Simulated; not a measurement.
# Charge state +1 of Si_O in MgO (Fm-3m), part 2 of 2

Wanted: the geometry of Si_O at charge +1 in MgO (Fm-3m), and the states that it brings. We take a cell of 54 host atoms with 1 O taken out and 1 Si put in.

Plane-wave PAW DFT, r2SCAN; relaxation and single points of a defect supercell at fixed charge in a uniform background.

So far: The starting structure; Geometry, r2SCAN.

## 3. Single point

Level of this step: plane-wave PAW DFT, r2SCAN; single point of a charged defect supercell on the structure relaxed with r2SCAN; PAW set soft_1.

The relaxed structure is kept and the sampling changed to a 2×2×2 shifted mesh. This run also reports how far each state near the gap is spread, and the spin density at the nuclei.

The sampling is now a 2×2×2 shifted mesh.

Contents of qp1_M3.point/input.yaml:

```yaml
crystal:
  checkpoint: "../qp1_M3.relax.run"
  host: checkpoint
total_charge: 1
basis:
  ecutwfc: 500
  xc_grid: 2
hamiltonian:
  xc: r2scan
  pseudopotentials: { kind: paw, paw: { folder: soft_1 } }
kpoints:
  mp_grid: { grid: [2, 2, 2], shift: [0.5, 0.5, 0.5] }
magnetization:
  spin_polarized: true
  initial_magnetization: 3
  spin_locking: { lock_magnetization: hard }
scf:
  occupations: { method: fermi_dirac, width: 0.01 }
  max_iter: 100
output:
  forces: true
  eigenvalues: true
  charged_corrections:
    epsilon: 3.24
    static_epsilon: 10.37
    defect_position: [0.5, 0.5, 0.5]
  eigenstates: { localisation: true }
  populations: true
  efg: {}
checkpoint:
  read: "../qp1_M3.relax.run"
  write: "../qp1_M3.point.run"
  compress: false
  write_wavefunctions: false
  write_every: 100000
```

Command:

```bash
> dft run input.yaml --threads 4 --pin off --max-ram 15073MiB --backend cpu --events-out ev --progress --plain --runs-dir out
```

Numbers of over 12 decimals in the logs are rounded to 6 here.

The log of the run:

```text
[...]
crystal.checkpoint: the structure is that of <dir>, a `relax` run, at its step 5: its result, under r2scan at a charge of 1 e; 54 atoms read, 0 with a starting moment; crystal.structure_sha256 for this input is
[...]
Crystal: 54 atoms, lattice volume = 502.776 Å³
Basis set: ecut = 500 eV, 12675 PW (Γ), exchange–correlation on 144×144×144 points (8 copies of the dense FFT grid, shifted against one another)
Bands: 270, of which v1, the nominal top of the filled ones, is band 215 counted from 1 (214 counted from 0)
Symmetry: 1 space group operations
[...]
k-points: 4 of 8 (time reversal used)
[...]
Stability of the state it starts from, as read at its close in the collinear treatment: not read, because the mixer in use, unlike msr1, does not test its closes by its own steps (another_mixer); its run was given moments
Starting moments: Σ|m| = 3 μB on 54 of 54 sites; this step starts from the density that it was given
[...]
SCF iter   9: F=-67524.187401 eV  HF=-67524.187401 eV  |F-HF|=3.82e-8  |Δ(HF+E_count)|=   9.59e-8  Δρ=1.91e-6 (↑1.91e-6 ↓1.87e-6)  dr2=4.91e-8  dr2_τ=8.26e-10  dr2_m=5.45e-10  M=3.000 μB ∫|m|=3.201 μB  ethr=2.33e-11  ⟨swp⟩=7.6  Hψ=7891  notcnv=0
SCF 1 converged in 9 iterations: F = -67524.187401 eV  dr2 = 4.91e-8
[...]
this state was not tested for a lower state beside it, because the mixer in use, unlike msr1, does not test its closes by its own steps (another_mixer; see scf.mixing.algorithm and scf.lower_state_search)
SCF converged after 9 iterations
Magnetization: 3.0000 μB (216.0000 up, 213.0000 down)
Absolute magnetization: 3.1832 μB (∫|ρ↑−ρ↓|, with the PAW one-centre terms)
[...]
Per-site moments (μB) at R_I (Å): [(-1.1243746473336539e-5, 0.845319), (0.00146062, 0.865564), (0.000941575, 0.858669), [... 51 left out ...]
Free energy (F): -67524.187401 eV
[...]
Internal energy: -67524.187401 eV  (E = F + TS)
E sigma→0 (E₀):  -67524.187401 eV
Fermi energy:    10.505569 (↑ 11.997618, ↓ 9.526498) eV
[...]
--- Forces (eV/Å), atoms counted from 1 ---
  atom   1  Mg     0.00028297     0.00021003    -0.00157901
  atom   2  O     -0.00294807    -0.00367845     0.00032914
  [... 25 atoms left out ...]
  atom  28  Si    -0.00142126     0.00081320    -0.00043316
  atom  29  Mg     0.02116751     0.02431301    -0.02603834
  atom  30  O     -0.00446007    -0.00344312     0.00061296
  [... 2 atoms left out ...]
  atom  33  Mg     0.03840091    -0.02880126     0.02525637
  atom  34  O     -0.01769659    -0.00075943    -0.01785634
  atom  35  Mg     0.02604004    -0.03980673    -0.02067923
  [... 9 atoms left out ...]
  atom  45  Mg    -0.02739616     0.03740057     0.02042741
  atom  46  O     -0.00045547    -0.01279440    -0.01358603
  atom  47  Mg    -0.03738672     0.02523566    -0.02557411
  [... 3 atoms left out ...]
  atom  51  Mg    -0.01997394    -0.02679012     0.02761388
  [... 3 atoms left out ...]
  max |Σ_I F_I| component: 3.65e-2 eV/Å
--- PAW observables at the nuclei: V_zz in 10²¹ V/m², potentials from the cell's mean, atoms counted from 1 ---
  [... 54 lines on atoms farther from the defect left out ...]
  atom  28  Si V_zz =    +0.002829   η = 0.5611   by run symmetry: allowed
            electrostatic potential = -1362.781775 V   contact ρ = 12864.510650 e/Å³   contact ρ_s (e/Å³): all electrons +0.257350, valence -0.128560
  atom  29  Mg V_zz =    -1.578122   η = 0.0009   by run symmetry: allowed
[...]
atom  30  O  V_zz =    +0.885198   η = 0.4849   by run symmetry: allowed
[...]
atom  33  Mg V_zz =    -1.577276   η = 0.0010   by run symmetry: allowed
[...]
atom  34  O  V_zz =    +0.889937   η = 0.4720   by run symmetry: allowed
[...]
atom  35  Mg V_zz =    -1.578956   η = 0.0003   by run symmetry: allowed
[...]
atom  45  Mg V_zz =    -1.576695   η = 0.0003   by run symmetry: allowed
[...]
atom  46  O  V_zz =    +0.887774   η = 0.4739   by run symmetry: allowed
[...]
atom  47  Mg V_zz =    -1.578414   η = 0.0002   by run symmetry: allowed
[...]
atom  51  Mg V_zz =    -1.577688   η = 0.0006   by run symmetry: allowed
[...]
--- Charged-cell corrections in eV (Makov–Payne, q = +1.000 e, ε = 3.240 of the electrons, 10.370 with the ions) ---
[...]
E_corr1          = +0.807157  (monopole, q²α_M/2εL)
  F Makov-Payne    = n/a  (the rows are of the electrons' constant alone; dft place-levels tells what screens the charge)
[...]
--- Band table (eV; the first three rows and the last of 8) ---
[...]
[... further k-points left out ...]
--- Löwdin populations: 54 sites ---
  site symbol       q [e]    m [muB]
     0     Mg      8.4167    -0.0000
     1      O      7.4190     0.0017
  [... 25 atoms left out ...]
    27     Si      5.0974     2.3030
    28     Mg      8.4258     0.0013
    29      O      7.3950     0.0556
  [... 2 atoms left out ...]
    32     Mg      8.4258     0.0013
    33      O      7.3948     0.0558
    34     Mg      8.4258     0.0013
  [... 9 atoms left out ...]
    44     Mg      8.4258     0.0013
    45      O      7.3949     0.0557
    46     Mg      8.4258     0.0013
  [... 3 atoms left out ...]
    50     Mg      8.4258     0.0013
  [... 3 atoms left out ...]
  spilling = 0.008449 (of n_electrons = 429.000000)
```

Wall time 2.3 min (4 threads of Arm Neoverse V1, shared host); peak memory 3.9 GiB; 9.2 min of CPU time.

In the SCF lines HF is the Harris–Foulkes energy and dr2 the Hartree energy of the density residual, in eV; the loop may stop once dr2 is under the threshold and the program's other checks hold. Hψ counts applications of the Hamiltonian.

Under r2SCAN at a 2×2×2 shifted mesh the largest force component on this structure is 0.06 eV/Å.

From eigenstates.tsv, first k-point; energies on the run's zero. The participation number counts the atoms that a state is spread over, of 54; bands count from 0.

```tsv
spin	band	energy (eV)	occupation	participation	largest share on	share
down	207	7.464	1.00	15.4	O16	0.10
down	208	7.532	1.00	27.4	O4	0.05
down	209	7.549	1.00	21.7	O2	0.08
down	210	7.550	1.00	21.5	O2	0.08
down	211	7.760	1.00	27.0	O4	0.05
down	212	7.761	1.00	27.0	O4	0.05
down	213	11.461	0.00	4.2	Si28	0.47
down	214	11.674	0.00	4.1	Si28	0.47
down	215	11.674	0.00	4.1	Si28	0.47
down	216	14.316	0.00	53.1	O6	0.02
down	217	16.096	0.00	52.8	O2	0.03
up	210	7.492	1.00	21.5	O2	0.08
up	211	7.708	1.00	25.9	O8	0.06
up	212	7.709	1.00	25.9	O4	0.06
up	213	9.488	1.00	4.7	Si28	0.44
up	214	9.718	1.00	4.8	Si28	0.42
up	215	9.719	1.00	4.8	Si28	0.42
up	216	14.270	0.00	53.0	O6	0.02
up	217	15.954	0.00	44.5	Si28	0.07
up	218	16.274	0.00	22.6	Si28	0.15
up	219	16.275	0.00	22.5	Si28	0.15
up	220	16.337	0.00	41.5	Si28	0.07
```

Under r2SCAN at the first k-point of a 2×2×2 shifted mesh, the highest filled state is spin up, spread over 5 of 54 atoms, and the lowest empty one, 1.74 eV above it, is spin down, spread over 4 of 54 atoms.

Valence electrons by atom (Löwdin), nearest atoms first, with the excess over far atoms of the same element, which can also hold differences between inequivalent host sites (the log counts sites from 0):

```tsv
atom	distance from the centre (Å)	electrons	excess
Si28	0.01	5.097	-
Mg35	2.34	8.426	-0.006
Mg47	2.35	8.426	-0.006
Mg51	2.35	8.426	-0.006
Mg29	2.35	8.426	-0.006
Mg33	2.35	8.426	-0.006
Mg45	2.35	8.426	-0.006
O30	2.99	7.395	-0.028
```

The largest moments in the atoms' spheres: Si28 0.87, O16 0.06, O34 0.06, O40 0.06, O32 0.06, O10 0.06 μB.

Isotropic hyperfine couplings from the contact spin densities (Fermi contact term with core polarisation, no dipolar part), the largest:

```tsv
atom	isotope	distance from the centre (Å)	contact spin density (e/Å³)	A (MHz)
O30	17O	2.99	0.399	-11.9
O26	17O	3.01	0.398	-11.9
O10	17O	3.00	0.398	-11.9
O34	17O	3.00	0.397	-11.9
O46	17O	3.00	0.397	-11.9
O22	17O	3.01	0.397	-11.9
O12	17O	3.00	0.393	-11.8
O44	17O	3.01	0.392	-11.8
O32	17O	3.01	0.392	-11.7
O24	17O	3.00	0.392	-11.7
```

From the caveats of place-levels on the r2SCAN run of this state at a 2×2×2 shifted mesh, each cut to its opening words:

- charge +1 (3 μB): its alignment with the host at atomic sites is doubtful: the cell is too small to show whether the defect's potential has decayed: take a larger one
- charge +1 (3 μB): flagged: stability check not made

## 4. Outcome

| Quantity | Value |
| --- | --- |
| charge | +1 |
| total moment | 3.00 μB, locked in the input |
| energy gained in the first finished relaxation of this state as set up | 5.48 eV, from the randomly displaced start |
| largest displacement from the ideal sites | 0.25 Å |
| neighbours of Si28 | Mg 2.35, Mg 2.35, Mg 2.35, Mg 2.35, Mg 2.35, Mg 2.35 Å |
| correction by place-levels, image charge and alignment (r2SCAN) | 0.47 eV |
| move of Si28 off its site | 0.00 Å |
| highest filled state at the first k-point | spin up, spread over 5 of 54 atoms |
| lowest empty state at the first k-point | 1.74 eV above it, spin down, spread over 4 of 54 atoms |
| largest contact hyperfine coupling | -11.9 MHz (17O, O30) |

In words: At charge +1 the cell relaxes by 5.48 eV from its start (a figure that depends in part on that start) in its first finished relaxation; after the last one (r2SCAN) atoms stand up to 0.25 Å from the ideal sites; at the first k-point the highest filled state is spread over 5 of 54 atoms and the lowest empty one lies 1.74 eV above it. place-levels (r2SCAN) holds charge +1 at 3 μB (lowest) and 1 μB (0.22 eV over the lowest), and puts (+1/0) at 3.00 eV above the valence top, with a gap of 5.68 eV. The energy fell by 5.484 eV from the randomly displaced start; against the sites as typed, Mg35 ends farthest off, by 0.25 Å, once the mean shift is taken out. Against a neutral run at the same places, place-levels reads the difference in charge as narrow (0.65 Å where it is widest against the cell, wide from 1.26 Å); the carrier so read can be that of either run. Keep in mind: the images are only 8.9 Å apart; r2SCAN makes the gap too small and tends to spread out bound carriers.

[Logs are printed without paths, hosts, clocks, repeated set-up lines and the standing remarks that a program may print on its own settings, such as how far it seeks lower states.]

[Hosts, paths, dates, database ids (printed as entryN), source tags and the programs' standing remarks are cut or masked in the printed files.]

[A defect's name tells the site on which it was built; relaxed atoms can leave that site.]

[For some hosts the program warned that the k-mesh of the response run may be too coarse for force constants and the static dielectric constant; such warnings are not shown here.]
